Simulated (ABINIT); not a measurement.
# A GW chain in ABINIT: CaF2 (Fluorite), part 2 of 3

Wanted: ground state, empty states, screening and self-energy for CaF2 (Fluorite).

ABINIT 10.8.3; PBE and many-body steps on it, plane waves. Known limits of the many-body steps: not at the basis limit; coarse k mesh.

So far. Step 2 (Ground state): The gap is indirect, with the least direct gap 0.25 eV higher.

### 3. Bands along the symmetry lines

Level of this step: DFT, PBE, plane waves, norm-conserving pseudopotentials (ABINIT).

Levels along a band path, at the cheap level, show where the edges lie and whether the meshes to come will hold them.

run.abi reads:

```
acell 3*1.0 Angstrom
rprim 
  0.000000000000 2.731000000000 2.731000000000
  2.731000000000 0.000000000000 2.731000000000
  2.731000000000 2.731000000000 -0.000000000000
ntypat 2
znucl 20 9
natom 3
typat 1 2 2
xred 
  0.000000000000 0.000000000000 0.000000000000
  0.250000000000 0.250000000000 0.250000000000
  0.750000000000 0.750000000000 0.750000000000
pp_dirpath "pseudos"
pseudos "Ca.upf, F.upf"
ecut 36
iscf -2
irdden 1
kptopt 0
nkpt 50
kpt 
  0.00000000 0.00000000 0.00000000
  0.06250000 0.00000000 0.06250000
  0.12500000 0.00000000 0.12500000
  0.18750000 0.00000000 0.18750000
  0.25000000 0.00000000 0.25000000
  0.31250000 0.00000000 0.31250000
  0.37500000 0.00000000 0.37500000
  0.43750000 0.00000000 0.43750000
  0.50000000 0.00000000 0.50000000
  0.51562500 0.03125000 0.51562500
  0.53125000 0.06250000 0.53125000
  0.54687500 0.09375000 0.54687500
  0.56250000 0.12500000 0.56250000
  0.57812500 0.15625000 0.57812500
  0.59375000 0.18750000 0.59375000
  0.60937500 0.21875000 0.60937500
  0.62500000 0.25000000 0.62500000
  0.37500000 0.37500000 0.75000000
  0.32812500 0.32812500 0.65625000
  0.28125000 0.28125000 0.56250000
  0.23437500 0.23437500 0.46875000
  0.18750000 0.18750000 0.37500000
  0.14062500 0.14062500 0.28125000
  0.09375000 0.09375000 0.18750000
  0.04687500 0.04687500 0.09375000
  0.00000000 0.00000000 0.00000000
  0.06250000 0.06250000 0.06250000
  0.12500000 0.12500000 0.12500000
  0.18750000 0.18750000 0.18750000
  0.25000000 0.25000000 0.25000000
  0.31250000 0.31250000 0.31250000
  0.37500000 0.37500000 0.37500000
  0.43750000 0.43750000 0.43750000
  0.50000000 0.50000000 0.50000000
  0.50000000 0.46875000 0.53125000
  0.50000000 0.43750000 0.56250000
  0.50000000 0.40625000 0.59375000
  0.50000000 0.37500000 0.62500000
  0.50000000 0.34375000 0.65625000
  0.50000000 0.31250000 0.68750000
  0.50000000 0.28125000 0.71875000
  0.50000000 0.25000000 0.75000000
  0.50000000 0.21875000 0.71875000
  0.50000000 0.18750000 0.68750000
  0.50000000 0.15625000 0.65625000
  0.50000000 0.12500000 0.62500000
  0.50000000 0.09375000 0.59375000
  0.50000000 0.06250000 0.56250000
  0.50000000 0.03125000 0.53125000
  0.50000000 0.00000000 0.50000000
istwfk *1
nband 19
nbdbuf 2
tolwfr 1e-08
nstep 40
prtwf 0
prtvol 0
indata_prefix "in"
outdata_prefix "out"
tmpdata_prefix "tmp"
```

The run is started by

```bash
$ OMP_NUM_THREADS=1 mpirun -n 4 abinit run.abi > log
```

Numbers of over 12 decimals in the logs are rounded to 6 here.

The program printed:

```text
.Version 10.8.3 of ABINIT. v10.8.2 released Aug 2026.

 Symmetries : space group Fm -3 m (#225); Bravais cF (face-center cubic)
[... echo of the input left out ...]
== DATASET  1 ==================================================================
-   mpi_nproc: 4, omp_nthreads: 1 (-1 if OMP is not activated)

--- !DatasetInfo
iteration_state: {dtset: 1, }
dimensions: {natom: 3, nkpt: 50, mband: 19, nsppol: 1, nspinor: 1, nspden: 1, mpw: 2874, }
cutoff_energies: {ecut:  36.0, pawecutdg:  -1.0, }
electrons: {nelect:   2.40000000E+01, charge:   0.00000000E+00, occopt:   1.00000000E+00, tsmear:   1.00000000E-02, }

 Real(R)+Recip(G) space primitive vectors, cartesian coordinates (Bohr,Bohr^-1):
 R(1)=  0.0000000  5.1608420  5.1608420  G(1)= -0.0968834  0.0968834  0.0968834
 R(2)=  5.1608420  0.0000000  5.1608420  G(2)=  0.0968834 -0.0968834  0.0968834
 R(3)=  5.1608420  5.1608420  0.0000000  G(3)=  0.0968834  0.0968834 -0.0968834
 Unit cell volume ucvol=  2.7491073E+02 bohr^3
 Angles (23,13,12)=  6.00000000E+01  6.00000000E+01  6.00000000E+01 degrees

 getcut: wavevector=  0.0000  0.0000  0.0000  ngfft=  40  40  40
         ecut(hartree)=     36.000   => boxcut(ratio)=   2.02912

--- Pseudopotential description ------------------------------------------------
- Ca Generated using ONCVPSP code by D. R. Hamann
- 20.00000  10.00000  171031                  znucl, zion, pspdat
12 -101130 2 -1 1766                          pspcod,pspxc,lmax,lloc,mmax
     nproj     2     2     2
  pspatm : epsatm=   12.33471919
         --- l  ekb(1:nproj) -->
             0   10.063789    0.972391
             1    3.049878    0.471799
             2   -3.406671   -1.078890
 pspatm: atomic psp has been read  and splines computed

- F Generated using ONCVPSP code by D. R. Hamann
-  9.00000   7.00000  171031                  znucl, zion, pspdat
12 -101130 2 -1 832                           pspcod,pspxc,lmax,lloc,mmax
     nproj     2     2     1
  pspatm : epsatm=    4.87625608
         --- l  ekb(1:nproj) -->
[...]
2   -2.441503
 pspatm: atomic psp has been read  and splines computed

--------------------------------------------------------------------------------

================================================================================
 prteigrs : about to open file out_EIG
 Non-SCF case, kpt    1 (  0.00000  0.00000  0.00000), residuals and eigenvalues=
  1.90E-09  6.74E-09  7.42E-09  1.22E-09  2.24E-09  4.17E-09  2.64E-09  3.02E-09
  2.39E-09  3.12E-09  6.04E-09  6.53E-09  9.95E-10  5.94E-09  8.03E-09  9.79E-09
[...]
-1.2797E+00 -6.8522E-01 -6.5691E-01 -5.7890E-01 -5.7890E-01 -5.7890E-01
 -3.2367E-02 -3.2367E-02 -3.2367E-02  3.5160E-02  3.5160E-02  3.5160E-02
  3.1390E-01  3.8217E-01  3.8217E-01  4.5720E-01  4.5720E-01  4.5720E-01
  6.6866E-01
 Non-SCF case, kpt    2 (  0.06250  0.00000  0.06250), residuals and eigenvalues=
  7.73E-09  6.58E-09  4.58E-09  1.60E-09  7.62E-09  2.50E-09  1.93E-09  3.07E-09
[...]
6.6486E-01
 Non-SCF case, kpt    3 (  0.12500  0.00000  0.12500), residuals and eigenvalues=
[...]
6.5618E-01
[...]
Non-SCF case, kpt   49 (  0.50000  0.03125  0.53125), residuals and eigenvalues=
[...]
5.8984E-01
 Non-SCF case, kpt   50 (  0.50000  0.00000  0.50000), residuals and eigenvalues=
[...]
-5.4144E-02 -1.5724E-02 -1.5724E-02  3.1282E-02  3.1282E-02  4.4449E-02
  3.4376E-01  3.9508E-01  4.1553E-01  4.4421E-01  4.4421E-01  5.3467E-01
  5.9030E-01

--- !ResultsGS
iteration_state: {dtset: 1, }
comment   : Summary of ground state results
lattice_vectors:
- [  0.0000000,   5.1608420,   5.1608420, ]
- [  5.1608420,   0.0000000,   5.1608420, ]
- [  5.1608420,   5.1608420,  -0.0000000, ]
lattice_lengths: [   7.29853,    7.29853,    7.29853, ]
lattice_angles: [ 60.000,  60.000,  60.000, ] # degrees, (23, 13, 12)
lattice_volume:   2.7491073E+02
convergence: {deltae:  0.000E+00, res2:  0.000E+00, residm:  9.965E-09, diffor:  0.000E+00, }
etotal    :  -8.82847361E+01
entropy   :   0.00000000E+00
fermie    :   4.44485800E-02
cartesian_stress_tensor: null
pressure_GPa: null
xred      :
- [  0.0000E+00,   0.0000E+00,   0.0000E+00, Ca]
- [  2.5000E-01,   2.5000E-01,   2.5000E-01,  F]
- [  7.5000E-01,   7.5000E-01,   7.5000E-01,  F]
cartesian_forces: null
force_length_stats: {min: null, max: null, mean: null, }

 Integrated electronic density in atomic spheres:
 ------------------------------------------------
 Atom  Sphere_radius  Integrated_density
[...]
================================================================================

 ----iterations are completed or convergence reached----

 Mean square residual over all n,k,spin=   51.124E-10; max=  99.648E-10
 reduced coordinates (array xred) for    3 atoms
[...]
cartesian coordinates (angstrom) at end:
    1      0.000000     0.000000     0.000000
    2      1.365500     1.365500     1.365500
    3      4.096500     4.096500     4.096500
 length scales=  1.889726125908  1.889726125908  1.889726125908 bohr
              =  1.000000000000  1.000000000000  1.000000000000 angstroms
 prteigrs : about to open file out_EIG
 Eigenvalues (hartree) for nkpt=  50  k points:
 kpt#   1, nband= 19, wtk=  1.00000, kpt=  0.0000  0.0000  0.0000 (reduced coord)
[...]
kpt#   2, nband= 19, wtk=  1.00000, kpt=  0.0625  0.0000  0.0625 (reduced coord)
[...]
kpt#   3, nband= 19, wtk=  1.00000, kpt=  0.1250  0.0000  0.1250 (reduced coord)
[...]
kpt#  49, nband= 19, wtk=  1.00000, kpt=  0.5000  0.0313  0.5313 (reduced coord)
[...]
0.44424    0.53686    0.58984
 kpt#  50, nband= 19, wtk=  1.00000, kpt=  0.5000  0.0000  0.5000 (reduced coord)
  -1.27807   -0.69775   -0.66805   -0.58268   -0.58268   -0.55409   -0.05414   -0.01572
  -0.01572    0.03128    0.03128    0.04445    0.34376    0.39508    0.41553    0.44421
   0.44421    0.53467    0.59030

== END DATASET(S) ==============================================================
================================================================================

 -outvars: echo values of variables after computation  --------
            nband          19
             nkpt          50
          spgroup         225
 [... the other variables as echoed above ...]

 Calculation completed.
```

Run time: 14 s. Hardware: 4 MPI ranks of Arm Neoverse V1, shared host; peak memory 0.28 GiB.

Numbers from this step:

```yaml
gap: 7.332 eV
k_of_the_valence_top: 0.5, 0, 0.5
k_of_the_conduction_bottom: 0, 0, 0
least_direct_gap: 7.585 eV
```

The gap is 7.332 eV, as in the run before at this level.

Electronic bands along the path, in eV, zero at the top of the highest filled band:

| point | band 9 | band 10 | band 11 | band 12 | band 13 | band 14 | band 15 | band 16 |
| --- | --- | --- | --- | --- | --- | --- | --- | --- |
| Γ | -2.09 | -0.25 | -0.25 | -0.25 | 7.33 | 9.19 | 9.19 | 11.23 |
| halfway | -1.60 | -1.13 | -0.25 | -0.25 | 8.63 | 9.51 | 9.61 | 10.51 |
| X | -1.64 | -0.36 | -0.36 | 0.00 | 8.14 | 9.54 | 10.10 | 10.88 |
| halfway | -1.60 | -0.43 | -0.38 | -0.02 | 8.22 | 9.59 | 10.02 | 10.67 |
| U | -1.49 | -0.64 | -0.44 | -0.10 | 8.40 | 9.73 | 9.83 | 10.36 |
| jump to K | -1.49 | -0.64 | -0.44 | -0.10 | 8.40 | 9.73 | 9.83 | 10.36 |
| halfway | -1.33 | -1.17 | -0.80 | -0.22 | 8.82 | 9.29 | 9.58 | 10.57 |
| Γ | -2.09 | -0.25 | -0.25 | -0.25 | 7.33 | 9.19 | 9.19 | 11.23 |
| halfway | -1.67 | -0.81 | -0.50 | -0.50 | 8.63 | 9.30 | 9.30 | 10.85 |
| L | -1.28 | -1.23 | -0.83 | -0.83 | 9.40 | 9.40 | 9.77 | 10.77 |
| halfway | -1.26 | -0.96 | -0.49 | -0.42 | 8.75 | 9.58 | 9.88 | 10.33 |
| W | -1.03 | -1.03 | -0.27 | -0.09 | 8.47 | 9.76 | 9.95 | 9.95 |
| halfway | -1.47 | -0.56 | -0.32 | -0.04 | 8.29 | 9.64 | 9.95 | 10.48 |
| X | -1.64 | -0.36 | -0.36 | 0.00 | 8.14 | 9.54 | 10.10 | 10.88 |

### 4. Empty states on the mesh, 4×4×4 mesh, 126 bands

The sums over transitions need many empty states on a uniform mesh; this step solves for them.

run.abi reads:

```
acell 3*1.0 Angstrom
rprim 
  0.000000000000 2.731000000000 2.731000000000
  2.731000000000 0.000000000000 2.731000000000
  2.731000000000 2.731000000000 -0.000000000000
ntypat 2
znucl 20 9
natom 3
typat 1 2 2
xred 
  0.000000000000 0.000000000000 0.000000000000
  0.250000000000 0.250000000000 0.250000000000
  0.750000000000 0.750000000000 0.750000000000
pp_dirpath "pseudos"
pseudos "Ca.upf, F.upf"
ecut 36
ngkpt 4 4 4
nshiftk 1
shiftk 0 0 0
kptopt 1
chksymbreak 0
irdden 1
istwfk *1
nband 126
prtvol 0
optdriver 6
gwr_task "HDIAGO"
paral_kgb 0
occopt 1
indata_prefix "in"
outdata_prefix "out"
tmpdata_prefix "tmp"
```

The program printed:

```text
[banner, memory and clock lines left out]
.Version 10.8.3 of ABINIT. v10.8.2 released Aug 2026.

 Symmetries : space group Fm -3 m (#225); Bravais cF (face-center cubic)
[... echo of the input left out ...]
== DATASET  1 ==================================================================
-   mpi_nproc: 4, omp_nthreads: 1 (-1 if OMP is not activated)

--- !DatasetInfo
iteration_state: {dtset: 1, }
dimensions: {natom: 3, nkpt: 8, mband: 126, nsppol: 1, nspinor: 1, nspden: 1, mpw: 2874, }
cutoff_energies: {ecut:  36.0, pawecutdg:  -1.0, }
electrons: {nelect:   2.40000000E+01, charge:   0.00000000E+00, occopt:   1.00000000E+00, tsmear:   1.00000000E-02, }

.Using double precision arithmetic; gwpc =  8

- Reading GS density from: in_DEN

--- Pseudopotential description ------------------------------------------------
- Ca Generated using ONCVPSP code by D. R. Hamann
- 20.00000  10.00000  171031                  znucl, zion, pspdat
12 -101130 2 -1 1766                          pspcod,pspxc,lmax,lloc,mmax
     nproj     2     2     2
  pspatm : epsatm=   12.33471919
         --- l  ekb(1:nproj) -->
             0   10.063789    0.972391
             1    3.049878    0.471799
             2   -3.406671   -1.078890
 pspatm: atomic psp has been read  and splines computed

- F Generated using ONCVPSP code by D. R. Hamann
-  9.00000   7.00000  171031                  znucl, zion, pspdat
12 -101130 2 -1 832                           pspcod,pspxc,lmax,lloc,mmax
     nproj     2     2     1
  pspatm : epsatm=    4.87625608
         --- l  ekb(1:nproj) -->
             0    6.519403    1.070094
             1   -3.955629   -1.291931
             2   -2.441503
 pspatm: atomic psp has been read  and splines computed

   5.30093553E+02                                ecore*ucvol(ha*bohr**3)

 Total charge density [el/Bohr^3]
)     Maximum=    1.4530E+00  at reduced coord.    0.7500    0.7750    0.8000
)     Minimum=    9.0567E-04  at reduced coord.    0.5000    0.5000    0.5000
   Integrated=    2.4000E+01

 === KS gaps after direct diagonalization ===
 Indirect band gap semiconductor
 Fundamental gap:     7.332 (eV)
   VBM:     1.210 (eV) at k: [ 5.0000E-01,  5.0000E-01,  0.0000E+00]
   CBM:     8.542 (eV) at k: [ 0.0000E+00,  0.0000E+00,  0.0000E+00]
 Direct gap:         7.585 (eV) at k: [ 0.0000E+00,  0.0000E+00,  0.0000E+00]

== END DATASET(S) ==============================================================

 -outvars: echo values of variables after computation  --------
           etotal      0.0000000000E+00
            nband         126
             nkpt           8
          spgroup         225
 [... the other variables as echoed above ...]

 Calculation completed.
```

The job ended after 40 s (4 MPI ranks; peak memory 2 GiB; 2.7 min of CPU time).

Numbers from this step:

```
gap                                                           : 7.332 eV
k of the valence top                                          : 0.5, 0.5, 0
k of the conduction bottom                                    : 0, 0, 0
least direct gap                                              : 7.585 eV
k points computed                                             : 8
lowest point of the top converged band, above the valence top : 99.7448 eV
```

On this mesh the gap is 7.332 eV.

### 5. Screening, 4×4×4 mesh, 118 bands, screening to 163.3 eV

The RPA dielectric matrix is built and inverted for each q.

This step: RPA screening on PBE, plane waves, norm-conserving pseudopotentials.

run.abi: that of step 4 with these lines changed.

```diff
@@ -21,10 +21,11 @@
 chksymbreak 0
-irdden 1
 istwfk *1
-nband 126
-prtvol 0
-optdriver 6
-gwr_task "HDIAGO"
-paral_kgb 0
 occopt 1
+irdwfk 1
+optdriver 3
+nband 118
+ecuteps 6
+inclvkb 2
+awtr 1
+symchi 1
 indata_prefix "in"
```

The program printed:

```text
.Version 10.8.3 of ABINIT. v10.8.2 released Aug 2026.

 Symmetries : space group Fm -3 m (#225); Bravais cF (face-center cubic)
[... echo of the input left out ...]
== DATASET  1 ==================================================================
-   mpi_nproc: 4, omp_nthreads: 1 (-1 if OMP is not activated)

--- !DatasetInfo
iteration_state: {dtset: 1, }
dimensions: {natom: 3, nkpt: 8, mband: 118, nsppol: 1, nspinor: 1, nspden: 1, mpw: 2874, }
cutoff_energies: {ecut:  36.0, pawecutdg:  -1.0, }
electrons: {nelect:   2.40000000E+01, charge:   0.00000000E+00, occopt:   1.00000000E+00, tsmear:   1.00000000E-02, }

 SCREENING: Calculation of the susceptibility and dielectric matrices

 Based on a program developped by R.W. Godby, V. Olevano, G. Onida, and L. Reining.
 Incorporated in ABINIT by V. Olevano, G.-M. Rignanese, and M. Torrent.
.Using double precision arithmetic ; gwpc =  8

[... cell and pseudopotentials left out ...]
--------------------------------------------------------------------------------

 ==== K-mesh for the wavefunctions ====
 Number of points in the irreducible wedge :     8
[... list of points left out ...]
 Together with 48 symmetry operations and time-reversal symmetry
 yields    64 points in the full Brillouin Zone.

 ==== Q-mesh for the screening function ====
 Number of points in the irreducible wedge :     8
[... list of points left out ...]
 Together with 48 symmetry operations and time-reversal symmetry
 yields    64 points in the full Brillouin Zone.

 setmesh: FFT mesh size selected  =    27x   27x   27
          total number of points  =        19683

 vcoul_init : cutoff-mode = AUXILIARY_FUNCTION
 q-points for optical limit:   1
     1)      0.000010    0.000020    0.000030

- screening: taking advantage of time-reversal symmetry
- Maximum band index for partially occupied states nbvw = 12
- Remaining bands to be divided among processors   nbcw = 106
- Number of bands treated by each node ~26

 Number of electrons calculated from density =   24.0000; Expected =   24.0000
 average of density, n =  0.087301
 r_s =    1.3984
 omega_plasma =   28.5013 [eV]

 calculating chi0 at frequencies [eV] :
  1    0.000000E+00    0.000000E+00
  2    0.000000E+00    2.850135E+01

--------------------------------------------------------------------------------
  q-point number  1        q = ( 0.000000, 0.000000, 0.000000) [r.l.u.]
--------------------------------------------------------------------------------
[... chi0 elements left out ...]
 For q-point:  0.000010 0.000020 0.000030
  dielectric constant =   2.1804
  dielectric constant without local fields =   2.3621

  Average fulfillment of the sum rule on Im[epsilon] for q-point    1 :     66.19  [%]
[... wings left out ...]
  q-point number  2        q = ( 0.250000, 0.000000, 0.000000) [r.l.u.]
--------------------------------------------------------------------------------
[... chi0 elements left out ...]
  Average fulfillment of the sum rule on Im[epsilon] for q-point    2 :     75.32  [%]

 [... 6 further q-points ...]
```

Elapsed: 28 s, on 4 MPI ranks; peak memory 0.77 GiB.

Numbers from this step:

| Quantity | Value |
| --- | --- |
| ε∞ with local fields, on this mesh, along the program's q direction | 2.180 |
| the same without local fields | 2.362 |
| plasma frequency | 28.50 eV |
| plane waves in the screening matrix | 181 |

Local fields lower ε∞ by 8 %. On a Γ-centred mesh this coarse the value itself is usually too large, while a short band sum pulls it down.

[end of part 2 of 3]

[Paths, hosts, dates, memory and timing lines, banners, echoed tables and standing remarks are left out of the program output.]

[Logs are printed without paths, hosts, clocks, repeated set-up lines and the standing remarks that a program may print on its own settings, such as how far it seeks lower states.]

[Runs of the session that timed out or met a known fault of the program may be left out.]

[Hosts, paths, dates, database ids (printed as entryN), source tags and the programs' standing remarks are cut or masked in the printed files.]

[G0W0 gaps are taken among the corrected bands and points alone; a level outside them can change the order at an edge.]

[Where the unnamed code stands beside ABINIT at settings called matched, ABINIT's density can come from a denser mesh and the files from another edition; pairs whose starting gaps differed by over 0.03 eV were left out, so agreement reads better than it is.]
